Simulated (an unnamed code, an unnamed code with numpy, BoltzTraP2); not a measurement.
# Strain and the band edges of NiO2, part 2 of 2

Aim: how do the band edges of NiO2 move and split under small strains?

unnamed code; DFT LDA, scalar-relativistic, plane waves, PAW.

So far. Step 5 (Strained cell: uniform, -0.5 %): The pressure is 0.94 GPa.

**9. Strained cell: along z, -0.5 %**

The opposite sign, so that central differences cancel the even orders.

input.yaml

```yaml
crystal:
  lattice:
    - [1.3782871809, 0.7957543081, 6.9431491794]
    - [-1.3782871809, 0.7957543081, 6.9431491794]
    - [0.0, -1.5915091166, 6.9431491226]
  atoms:
    - { symbol: Ni, position: [1.0, 0.0, 0.0] }
    - { symbol: O, position: [0.6226691495, 0.6226691495, 0.6226691495] }
    - { symbol: O, position: [0.3773308505, 0.3773308505, 0.3773308505] }
kpoints:
  mp_grid: { grid: [9, 9, 9] }
hamiltonian:
  xc: lda
scf:
  occupations: { method: gaussian, width: 0.01 }
  n_extra_bands: 6
output:
  forces: true
  stress: true
  eigenvalues: true
  eigenstates:
    kpoints:
      - [-0.134641659, -0.399273902, -0.399273902]
      - [-0.399273902, -0.134641659, -0.399273902]
      - [-0.399273902, -0.399273902, -0.134641659]
      - [-0.468212976, -0.468212976, 0.413735673]
      - [-0.468212976, 0.413735673, -0.468212976]
      - [0.413735673, -0.468212976, -0.468212976]
  write_potential: true
  volumetric_format: npy
relax:
  adjacent_minimum: "off"
  f_tol: 0.002
  max_steps: 30
```

The run is started by

```sh
dft run input.yaml --threads 2 --pin off --max-ram 5120MiB --backend cpu --events-out ev --progress --plain --runs-dir out
```

Numbers of over 12 decimals in the logs are rounded to 6 here.

Log:

```text
[...]
Crystal: 3 atoms, lattice volume = 45.691 Å³
Basis set: ecut = 420 eV, 893 PW (Γ), FFT grids on a1−a2, a2, −a2+a3
Bands: 21, of which v1, the nominal top of the filled ones, is band 15 counted from 1 (14 counted from 0)
Symmetry: 12 space group operations
[...]
k-points: 85 of 729
[...]
k-point 84: bands = [... 11 lower, 0.7968, 0.9683, 1.2632, 2.1051, 4.1634, 4.4871, 10.0706, 11.3850, ... 2 higher]
--- Relaxed structure (4 steps of the walk, 4 accepted, 0 SCFs on fresh bases) ---
  F+E_penalty+E_count = -6880.96906022 eV   max|allowed force component| = 1.257e-4 eV/Å
  atoms:
    - { symbol: Ni, position: [1.000000, 0.0, 0.0] }
    - { symbol: O, position: [0.622450, 0.622450, 0.622450] }
    - { symbol: O, position: [0.377550, 0.377550, 0.377550] }
[key lines of the parts left out:]
SCF converged after 4 iterations
Free energy (F): -6880.969060 eV
Fermi energy:    2.773933 eV
P = ⅓ Tr σ = -0.0282 GPa (-0.282 kbar)
```

Wall time 2.9 s (2 threads of AMD EPYC 9R45, shared host); peak memory 0.43 GiB; 5.6 s of CPU time.

From the run's Fermi level; bands 1 to 15 are filled. Levels at the listed points:

| k1 | k2 | k3 | band 13 (eV) | band 14 (eV) | band 15 (eV) | band 16 (eV) | band 17 (eV) | band 18 (eV) |
| --- | --- | --- | --- | --- | --- | --- | --- | --- |
| -0.1346 | -0.3993 | -0.3993 | -1.464 | -1.447 | -0.9746 | 0.5888 | 1.557 | 8.527 |
| -0.3993 | -0.1346 | -0.3993 | -1.464 | -1.447 | -0.9746 | 0.5888 | 1.557 | 8.527 |
| -0.3993 | -0.3993 | -0.1346 | -1.464 | -1.447 | -0.9746 | 0.5888 | 1.557 | 8.527 |
| -0.4682 | -0.4682 | 0.4137 | -1.78 | -1.492 | -0.6681 | 1.341 | 1.702 | 7.338 |
| -0.4682 | 0.4137 | -0.4682 | -1.78 | -1.492 | -0.6681 | 1.341 | 1.702 | 7.338 |
| 0.4137 | -0.4682 | -0.4682 | -1.78 | -1.492 | -0.6681 | 1.341 | 1.702 | 7.338 |

**10. Deformation potentials**

Levels of different cells share no zero. Differences between bands need none; single edges are taken against a deep semicore band.

This step: DFT LDA, scalar-relativistic, plane waves, PAW (unnamed code with numpy post-processing).

This step gave:

- modulus for uniform scaling (Voigt): 63.1 GPa
- conduction volume potential: -2.42 eV, from the deepest semicore band
- valence volume potential: -0.331 eV, from the deepest semicore band
- longitudinal constants: 228.4, 228.4, -0.2 GPa, along x, y and z of the run's Cartesian frame, ions relaxed
- effective acoustic potentials: 2.68, 0.34 eV, electrons and holes, as the scattering model takes them: the volume part, with a shear part where a uniaxial potential or b and d were obtained; below cubic symmetry the r.m.s. over the strain directions that were run, each counted once
- volume deformation potential of the gap: -2.088 eV, dE_gap/dlnV

Central differences at +-0.005; hydro per unit volume strain; mean over a degenerate set; potential at the nuclei: smooth potential under a Gaussian of 0.2 Å, mean over atoms; neither reference gives absolute potentials. Deformation, by row:

| strain | band | point | kx (Å⁻¹) | ky (Å⁻¹) | kz (Å⁻¹) | dE/d(strain), from the electrostatic potential at the nuclei (eV) | the same from the deepest semicore band (eV) | lowest branch less the mean (eV) | highest branch less the mean (eV) |
| --- | --- | --- | --- | --- | --- | --- | --- | --- | --- |
| hydro | conduction | (0.13,0.4,0.4) | 0.603 | 0.348 | -0.28 | - | -2.42 | - | - |
| hydro | valence | (-0.53,-0.53,-0.41) | 0 | 0.311 | 0.443 | - | -0.331 | - | - |
| xx | conduction | (0.13,0.4,0.4) | 0.603 | 0.348 | -0.28 | - | -4.322 | - | - |
| xx | conduction | (0.13,0.4,0.4) | 0 | -0.697 | -0.28 | - | -2.401 | - | - |
| xx | valence | (-0.53,-0.53,-0.41) | 0 | 0.311 | 0.443 | - | -0.306 | - | - |
| xx | valence | (-0.53,-0.53,-0.41) | 0.269 | -0.155 | 0.443 | - | -0.536 | - | - |
| zz | conduction | (0.13,0.4,0.4) | 0.603 | 0.348 | -0.28 | - | 0.094 | - | - |
| zz | valence | (-0.53,-0.53,-0.41) | 0 | 0.311 | 0.443 | - | -0.086 | - | - |

One per cent more volume, by uniform scaling, moves the gap of 1.26 eV by -21 meV.

**11. What came out**

| Quantity | Value |
| --- | --- |
| modulus for uniform scaling (Voigt) | 63.1 GPa |
| conduction volume potential | -2.42 eV, from the deepest semicore band |
| valence volume potential | -0.331 eV, from the deepest semicore band |
| longitudinal constants | 228.4, 228.4, -0.2 GPa, along x, y and z of the run's Cartesian frame, ions relaxed |
| effective acoustic potentials | 2.68, 0.34 eV, electrons and holes, as the scattering model takes them: the volume part, with a shear part where a uniaxial potential or b and d were obtained; below cubic symmetry the r.m.s. over the strain directions that were run, each counted once |
| volume deformation potential of the gap | -2.088 eV, dE_gap/dlnV |

What this shows: The gap changes by -2.09 eV per unit of uniform volume strain; no pressure coefficient is given, since the simple scheme used here fails for monoclinic and triclinic cells, for very soft cells and where levels near the edge can cross. Uniform shrinking of the cell opens the gap. Differences between bands need no reference. Shifts of a single edge depend on the reference, and the one used here is not absolute. The run has no spin, although the cell holds d or f elements that can carry moments. An elastic constant combination is negative: this structure is mechanically unstable. A valley off the symmetry points is so flat that its masses mean little at room temperature. Heavy hole masses rest on level differences of a few meV, which the changing plane-wave count disturbs at this cutoff; they can be off by a quarter.

[Launcher and loader lines and one remark on files are left out of these logs.]

[Logs are printed without paths, hosts, clocks, repeated set-up lines and the standing remarks that a program may print on its own settings, such as how far it seeks lower states.]

[Hosts, paths, dates, database ids (printed as entryN), source tags and the programs' standing remarks are cut or masked in the printed files.]
